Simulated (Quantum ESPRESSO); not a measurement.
# Bands by layer and vacuum level of monolayer SnO, part 9 of 10

Wanted: the bands by layer, the work function or ionisation potential, and valence spectra of monolayer SnO.

Quantum ESPRESSO 7.5; DFT, PBE, plane waves, ultrasoft GBRV pseudopotentials, scalar-relativistic (the session's first sound run).

So far. Step 2 (The crystal that the slab is cut from: self-consistent …): The run ends at a pressure of 4.91 GPa, with forces up to 0.55 eV/Å.

## Step 10: With spin–orbit coupling: self-consistent run

This step: DFT, PBE, plane waves, norm-conserving PseudoDojo pseudopotentials, with spin-orbit coupling (Quantum ESPRESSO 7.5).

Spin–orbit coupling splits and shifts levels of heavy atoms, so the bands are solved again with spinors.

Contents of scf.in:

```
&control
  calculation = 'scf'
  prefix = 'pes'
  outdir = './tmp'
  pseudo_dir = './pp'
  tprnfor = .true.
/
&system
  ibrav = 0
  nat = 4
  ntyp = 2
  ecutwfc = 84.0
  ecutrho = 336.0
  occupations = 'smearing'
  nbnd = 56
  smearing = 'fd'
  degauss = 0.00147
  noncolin = .true.
  lspinorb = .true.
/
&electrons
  conv_thr = 4e-09
  mixing_beta = 0.3
  electron_maxstep = 120
  mixing_mode = 'local-TF'
/
ATOMIC_SPECIES
Sn 118.7100 Sn.upf
O 15.9990 O.upf
CELL_PARAMETERS angstrom
 3.815896070 0.000000000 0.000000000
 0.000000000 3.815896070 0.000000000
 0.000000000 0.000000000 17.293571040
ATOMIC_POSITIONS crystal
Sn 0.500000000 0.000000000 0.568599570
O 0.500000000 0.500000000 0.500000000
O 0.000000000 0.000000000 0.500000000
Sn 0.000000000 0.500000000 0.431400430
K_POINTS automatic
8 8 1 0 0 0
```

Run with:

```sh
> OMP_NUM_THREADS=1 mpirun -n 8 pw.x -nk 8 -in scf.in > scf.out
```

Output:

```text
[banner, memory and clock lines left out]
Program PWSCF v.7.5 starts

          URL

     Message from routine setup:
     using ibrav=0 with symmetry is DISCOURAGED, use correct ibrav instead

     G-vector sticks info

     bravais-lattice index     =            0
     lattice parameter (alat)  =       7.2110  a.u.
     unit-cell volume          =    1699.3168 (a.u.)^3
     number of atoms/cell      =            4
     number of atomic types    =            2
     number of electrons       =        40.00
     number of Kohn-Sham states=           56
     kinetic-energy cutoff     =      84.0000  Ry
     charge density cutoff     =     336.0000  Ry
     scf convergence threshold =      4.0E-09
     mixing beta               =       0.3000
     number of iterations used =            8  local-TF  mixing
     Exchange-correlation= PBE
                           (   1   4   3   4   0   0   0)
     Non magnetic calculation with spin-orbit

     celldm(1)=   7.210998  celldm(2)=   0.000000  celldm(3)=   0.000000
     celldm(4)=   0.000000  celldm(5)=   0.000000  celldm(6)=   0.000000

     crystal axes: (cart. coord. in units of alat)
               a(1) = (   1.000000   0.000000   0.000000 )
               a(2) = (   0.000000   1.000000   0.000000 )
               a(3) = (   0.000000   0.000000   4.531982 )

     reciprocal axes: (cart. coord. in units 2 pi/alat)
               b(1) = (  1.000000  0.000000  0.000000 )
               b(2) = (  0.000000  1.000000  0.000000 )
               b(3) = (  0.000000  0.000000  0.220654 )

     PseudoPot. # 1 for Sn read from file:
     ./pp/Sn.upf
     Pseudo is Norm-conserving + core correction, Zval = 14.0
     Generated using ONCVPSP code by D. R. Hamann
     Using radial grid of 1668 points, 10 beta functions with:
                l(1) =   0
                l(2) =   0
                l(3) =   1
                l(4) =   1
                l(5) =   1
                l(6) =   1
                l(7) =   2
                l(8) =   2
                l(9) =   2
               l(10) =   2

     PseudoPot. # 2 for O  read from file:
     ./pp/O.upf
     Pseudo is Norm-conserving + core correction, Zval =  6.0
     Generated using ONCVPSP code by D. R. Hamann
     Using radial grid of  936 points,  8 beta functions with:
                l(1) =   0
                l(2) =   0
                l(3) =   1
                l(4) =   1
                l(5) =   1
                l(6) =   1
                l(7) =   2
                l(8) =   2

     atomic species   valence    mass     pseudopotential
     Sn               14.00   118.71000     Sn( 1.00)
     O                 6.00    15.99900     O ( 1.00)

     16 Sym. Ops., with inversion, found ( 8 have fractional translation)

   Cartesian axes

     site n.     atom                  positions (alat units)
         1        Sn     tau(   1) = (   0.5000000   0.0000000   2.5768828  )
         2        O      tau(   2) = (   0.5000000   0.5000000   2.2659908  )
         3        O      tau(   3) = (   0.0000000   0.0000000   2.2659908  )
         4        Sn     tau(   4) = (   0.0000000   0.5000000   1.9550988  )

     number of k points=    15  Fermi-Dirac smearing, width (Ry)=  0.0015
                       cart. coord. in units 2pi/alat
        k(    1) = (   0.0000000   0.0000000   0.0000000), wk =   0.0156250
        k(    2) = (   0.0000000   0.1250000   0.0000000), wk =   0.0625000
        k(    3) = (   0.0000000   0.2500000   0.0000000), wk =   0.0625000
        k(    4) = (   0.0000000   0.3750000   0.0000000), wk =   0.0625000
        k(    5) = (   0.0000000  -0.5000000   0.0000000), wk =   0.0312500
        k(    6) = (   0.1250000   0.1250000   0.0000000), wk =   0.0625000
        k(    7) = (   0.1250000   0.2500000   0.0000000), wk =   0.1250000
        k(    8) = (   0.1250000   0.3750000   0.0000000), wk =   0.1250000
        k(    9) = (   0.1250000  -0.5000000   0.0000000), wk =   0.0625000
        k(   10) = (   0.2500000   0.2500000   0.0000000), wk =   0.0625000
        k(   11) = (   0.2500000   0.3750000   0.0000000), wk =   0.1250000
        k(   12) = (   0.2500000  -0.5000000   0.0000000), wk =   0.0625000
        k(   13) = (   0.3750000   0.3750000   0.0000000), wk =   0.0625000
        k(   14) = (   0.3750000  -0.5000000   0.0000000), wk =   0.0625000
        k(   15) = (  -0.5000000  -0.5000000   0.0000000), wk =   0.0156250

     Dense  grid:   176531 G-vectors     FFT dimensions: (  48,  48, 192)

     Initial potential from superposition of free atoms

     starting charge      39.9968, renormalised to      40.0000

     negative rho (up, down):  7.287E-06 0.000E+00
     Starting wfcs are   52 randomized atomic wfcs +    4 random wfcs

     per-process dynamical memory:   331.9 Mb

     Self-consistent Calculation

     iteration #  1     ecut=    84.00 Ry     beta= 0.30
     Davidson diagonalization with overlap
     ethr =  1.00E-02,  avg # of iterations =  7.8

     total energy              =    -381.32506507 Ry
     estimated scf accuracy    <       1.23611852 Ry

     iteration #  2     ecut=    84.00 Ry     beta= 0.30
     Davidson diagonalization with overlap
     ethr =  3.09E-03,  avg # of iterations =  1.0

     total energy              =    -381.19275802 Ry
     estimated scf accuracy    <       0.46204893 Ry

     iteration #  3     ecut=    84.00 Ry     beta= 0.30
     Davidson diagonalization with overlap
     ethr =  1.16E-03,  avg # of iterations =  2.0

     total energy              =    -381.26069452 Ry
     estimated scf accuracy    <       0.03068786 Ry

     iteration #  4     ecut=    84.00 Ry     beta= 0.30
     Davidson diagonalization with overlap
     ethr =  7.67E-05,  avg # of iterations =  6.1

     total energy              =    -381.26015002 Ry
     estimated scf accuracy    <       0.02140305 Ry

     iteration #  5     ecut=    84.00 Ry     beta= 0.30
     Davidson diagonalization with overlap
     ethr =  5.35E-05,  avg # of iterations =  1.4

     total energy              =    -381.25910315 Ry
     estimated scf accuracy    <       0.00631093 Ry

     iteration #  6     ecut=    84.00 Ry     beta= 0.30
     Davidson diagonalization with overlap
     ethr =  1.58E-05,  avg # of iterations =  5.4

     total energy              =    -381.25992602 Ry
     estimated scf accuracy    <       0.00383888 Ry

     iteration #  7     ecut=    84.00 Ry     beta= 0.30
     Davidson diagonalization with overlap
     ethr =  9.60E-06,  avg # of iterations =  1.5

     negative rho (up, down):  4.606E-07 0.000E+00

     total energy              =    -381.25931570 Ry
     estimated scf accuracy    <       0.00143954 Ry

     iteration #  8     ecut=    84.00 Ry     beta= 0.30
     Davidson diagonalization with overlap
     ethr =  3.60E-06,  avg # of iterations =  7.9

     negative rho (up, down):  1.534E-07 0.000E+00

     total energy              =    -381.25959783 Ry
     estimated scf accuracy    <       0.00030843 Ry

     iteration #  9     ecut=    84.00 Ry     beta= 0.30
     Davidson diagonalization with overlap
     ethr =  7.71E-07,  avg # of iterations =  1.4

     negative rho (up, down):  8.837E-05 0.000E+00

     total energy              =    -381.25957452 Ry
     estimated scf accuracy    <       0.00038863 Ry

     iteration # 10     ecut=    84.00 Ry     beta= 0.30
     Davidson diagonalization with overlap
     ethr =  7.71E-07,  avg # of iterations =  7.2

     negative rho (up, down):  7.560E-05 0.000E+00

     total energy              =    -381.25965618 Ry
     estimated scf accuracy    <       0.00016414 Ry

     iteration # 11     ecut=    84.00 Ry     beta= 0.30
     Davidson diagonalization with overlap
     ethr =  4.10E-07,  avg # of iterations =  2.0

     negative rho (up, down):  1.375E-05 0.000E+00

     total energy              =    -381.25970714 Ry
     estimated scf accuracy    <       0.00001631 Ry

     iteration # 12     ecut=    84.00 Ry     beta= 0.30
     Davidson diagonalization with overlap
     ethr =  4.08E-08,  avg # of iterations =  6.5

     negative rho (up, down):  4.999E-07 0.000E+00

     total energy              =    -381.25970989 Ry
     estimated scf accuracy    <       0.00000081 Ry

     iteration # 13     ecut=    84.00 Ry     beta= 0.30
     Davidson diagonalization with overlap
     ethr =  2.03E-09,  avg # of iterations =  3.4

     total energy              =    -381.25971069 Ry
     estimated scf accuracy    <       0.00000018 Ry

     iteration # 14     ecut=    84.00 Ry     beta= 0.30
     Davidson diagonalization with overlap
     ethr =  4.47E-10,  avg # of iterations =  4.1

     negative rho (up, down):  3.861E-06 0.000E+00

     total energy              =    -381.25971074 Ry
     estimated scf accuracy    <       0.00000004 Ry

     iteration # 15     ecut=    84.00 Ry     beta= 0.30
     Davidson diagonalization with overlap
     ethr =  1.03E-10,  avg # of iterations =  2.0

     negative rho (up, down):  4.970E-07 0.000E+00

     total energy              =    -381.25971076 Ry
     estimated scf accuracy    <          7.7E-09 Ry

     iteration # 16     ecut=    84.00 Ry     beta= 0.30
     Davidson diagonalization with overlap
     ethr =  1.91E-11,  avg # of iterations =  2.0

     End of self-consistent calculation

          k = 0.0000 0.0000 0.0000 ( 22083 PWs)   bands (ev):

   -22.3162 -22.3162 -22.1840 -22.1840 -22.1471 -22.1471 -22.1140 -22.1140
   -21.3429 -21.3429 -21.1643 -21.1643 -21.1393 -21.1393 -21.1030 -21.1030
   -21.0863 -21.0863 -21.0708 -21.0708 -19.9916 -19.9916 -17.4681 -17.4681
    -8.2851  -8.2851  -6.0522  -6.0522  -5.9626  -5.9626  -5.0849  -5.0849
    -3.4462  -3.4462  -3.0572  -3.0572  -2.9803  -2.9803  -1.4486  -1.4486
     1.7273   1.7273   1.8167   1.8167   3.8414   3.8414   3.9145   3.9145
     4.1384   4.1384   4.4512   4.4512   5.2053   5.2053   5.9164   5.9164

          k = 0.0000 0.1250 0.0000 ( 22115 PWs)   bands (ev):

   -22.3146 -22.3146 -22.1822 -22.1822 -22.1475 -22.1475 -22.1216 -22.1216
   -21.3477 -21.3477 -21.1628 -21.1628 -21.1415 -21.1415 -21.1201 -21.1201
   -21.0878 -21.0878 -21.0793 -21.0793 -19.8602 -19.8602 -17.5407 -17.5407
    -8.2463  -8.2463  -6.0239  -6.0239  -5.8936  -5.8936  -5.2818  -5.2818
    -3.6288  -3.6288  -3.1594  -3.1594  -2.9826  -2.9826  -1.4270  -1.4270
     2.0785   2.0785   2.1267   2.1267   3.5090   3.5090   4.0479   4.0479
     4.2128   4.2128   4.4283   4.4283   5.0961   5.0961   5.4600   5.4600

          k = 0.0000 0.2500 0.0000 ( 22131 PWs)   bands (ev):

   -22.3063 -22.3063 -22.1849 -22.1849 -22.1492 -22.1492 -22.1403 -22.1403
   -21.3493 -21.3493 -21.1952 -21.1952 -21.1473 -21.1473 -21.1370 -21.1370
[...]
k = 0.0000 0.3750 0.0000 ( 22099 PWs)   bands (ev):

[...]
k = 0.0000-0.5000 0.0000 ( 22078 PWs)   bands (ev):

[...]
k = 0.1250 0.1250 0.0000 ( 22139 PWs)   bands (ev):

[...]
k = 0.1250 0.2500 0.0000 ( 22111 PWs)   bands (ev):

[...]
k = 0.1250 0.3750 0.0000 ( 22091 PWs)   bands (ev):

[...]
k = 0.1250-0.5000 0.0000 ( 22126 PWs)   bands (ev):

[...]
k = 0.2500 0.2500 0.0000 ( 22131 PWs)   bands (ev):

[...]
k = 0.2500 0.3750 0.0000 ( 22064 PWs)   bands (ev):

[...]
k = 0.2500-0.5000 0.0000 ( 22038 PWs)   bands (ev):

[...]
k = 0.3750 0.3750 0.0000 ( 22063 PWs)   bands (ev):

[...]
k = 0.3750-0.5000 0.0000 ( 21998 PWs)   bands (ev):

[...]
5.4921   5.4921   5.5500   5.5500   6.0142   6.0142   6.0466   6.0466

          k =-0.5000-0.5000 0.0000 ( 21972 PWs)   bands (ev):

   -22.2783 -22.2783 -22.2783 -22.2783 -22.1390 -22.1390 -22.1390 -22.1390
   -21.3180 -21.3180 -21.3180 -21.3180 -21.1284 -21.1284 -21.1284 -21.1284
   -21.0567 -21.0567 -21.0567 -21.0567 -18.3201 -18.3201 -18.3201 -18.3201
    -8.8325  -8.8325  -8.8325  -8.8325  -5.2316  -5.2316  -5.2316  -5.2316
    -2.3729  -2.3729  -2.3729  -2.3729  -2.0486  -2.0486  -2.0486  -2.0486
     1.7036   1.7036   1.7036   1.7036   3.8174   3.8174   3.8174   3.8174
     5.1912   5.1912   5.1912   5.1912   6.1407   6.1407   6.1407   6.1407

     the Fermi energy is    -0.4087 ev

!    total energy              =    -381.25971076 Ry
     estimated scf accuracy    <          2.1E-09 Ry
     smearing contrib. (-TS)   =       0.00000000 Ry
     internal energy E=F+TS    =    -381.25971076 Ry

     The total energy is F=E-TS. E is the sum of the following terms:
     one-electron contribution =   -1412.30059882 Ry
     hartree contribution      =     719.29917666 Ry
     xc contribution           =    -104.83408697 Ry
     ewald contribution        =     416.57579837 Ry

     convergence has been achieved in  16 iterations

     Forces acting on atoms (cartesian axes, Ry/au):

     atom    1 type  1   force =     0.00000000    0.00000000    0.00286020
     atom    2 type  2   force =     0.00000000    0.00000000   -0.00000000
     atom    3 type  2   force =     0.00000000    0.00000000   -0.00000000
     atom    4 type  1   force =     0.00000000    0.00000000   -0.00286020

     Total force =     0.004045     Total SCF correction =     0.000361

     XML data file, charge density, pseudopotentials, collected wavefunctions

                                        0.00s GPU  (     140 calls)
```

The job ended after 2.5 min (8 MPI ranks of Arm Neoverse V2, shared host; 20 min of CPU time).

This step gave:

| Item | Value |
| --- | --- |
| free energy | -5187.3026 eV |
| Fermi energy | -0.4087 eV |
| gap on the k-mesh | 3.032 eV |

## Step 11: With spin–orbit coupling: planar potential

pp.x writes the bare plus Hartree potential and average.x takes its planar mean, whose flat part in the vacuum is the vacuum level.

Contents of pp.in:

```
&inputpp
  prefix = 'pes'
  outdir = './tmp'
  filplot = 'v.dat'
  plot_num = 11
/
```

Contents of average.in:

```
1
v.dat
1.0
400
3
3.779
```

Run with:

```sh
> OMP_NUM_THREADS=1 pp.x -in pp.in > pp.out
> OMP_NUM_THREADS=1 average.x < average.in > average.out
```

Output:

```text
[banner, memory and clock lines left out]
Program POST-PROC v.7.5 starts

          URL

     ./tmp/pes.save/

     IMPORTANT: XC functional enforced from input :
     Exchange-correlation= PBE
                           (   1   4   3   4   0   0   0)
     Any further DFT definition will be discarded
     Please, verify this is what you really want

     G-vector sticks info

     Calling punch_plot, plot_num =  11
     Writing data to file  v.dat
     Message from routine chdens:
     namelist plot not found or invalid, exiting
```

It took 1.7 s on 1 MPI rank.

Numbers from this step:

| Item | Value |
| --- | --- |
| ionisation potential, upper face | 5.430 eV |
| upper vacuum level less the lowest empty level (Kohn–Sham affinity) | 2.397 eV |
| ionisation potential, lower face | 5.430 eV |

From the valence-band maximum. Planar mean, electrostatic potential against z:

| z (Å) | planar mean, electrostatic potential (eV) |
| --- | --- |
| 0 | 5.43 |
| 1 | 5.43 |
| 2 | 5.43 |
| 3 | 5.43 |
| 4 | 5.42 |
| 5 | 5.35 |
| 6 | 4.41 |
| 7 | -4.51 |
| 8 | -4.52 |
| 9 | -4.62 |
| 10 | -7.99 |
| 11 | 3.32 |
| 12 | 5.26 |
| 13 | 5.42 |
| 14 | 5.43 |
| 15 | 5.43 |
| 16 | 5.43 |
| 17 | 5.43 |

(Part 9 of 10 ends here.)

[Logs are printed without paths, hosts, clocks, repeated set-up lines and the standing remarks that a program may print on its own settings, such as how far it seeks lower states.]

[Hosts, paths, dates, database ids (printed as entryN), source tags and the programs' standing remarks are cut or masked in the printed files.]

[Maps of the electrostatic potential energy from the unnamed code leave out the sawtooth potential of an applied field or a dipole correction, so their vacuum need not be flat; work functions include it.]
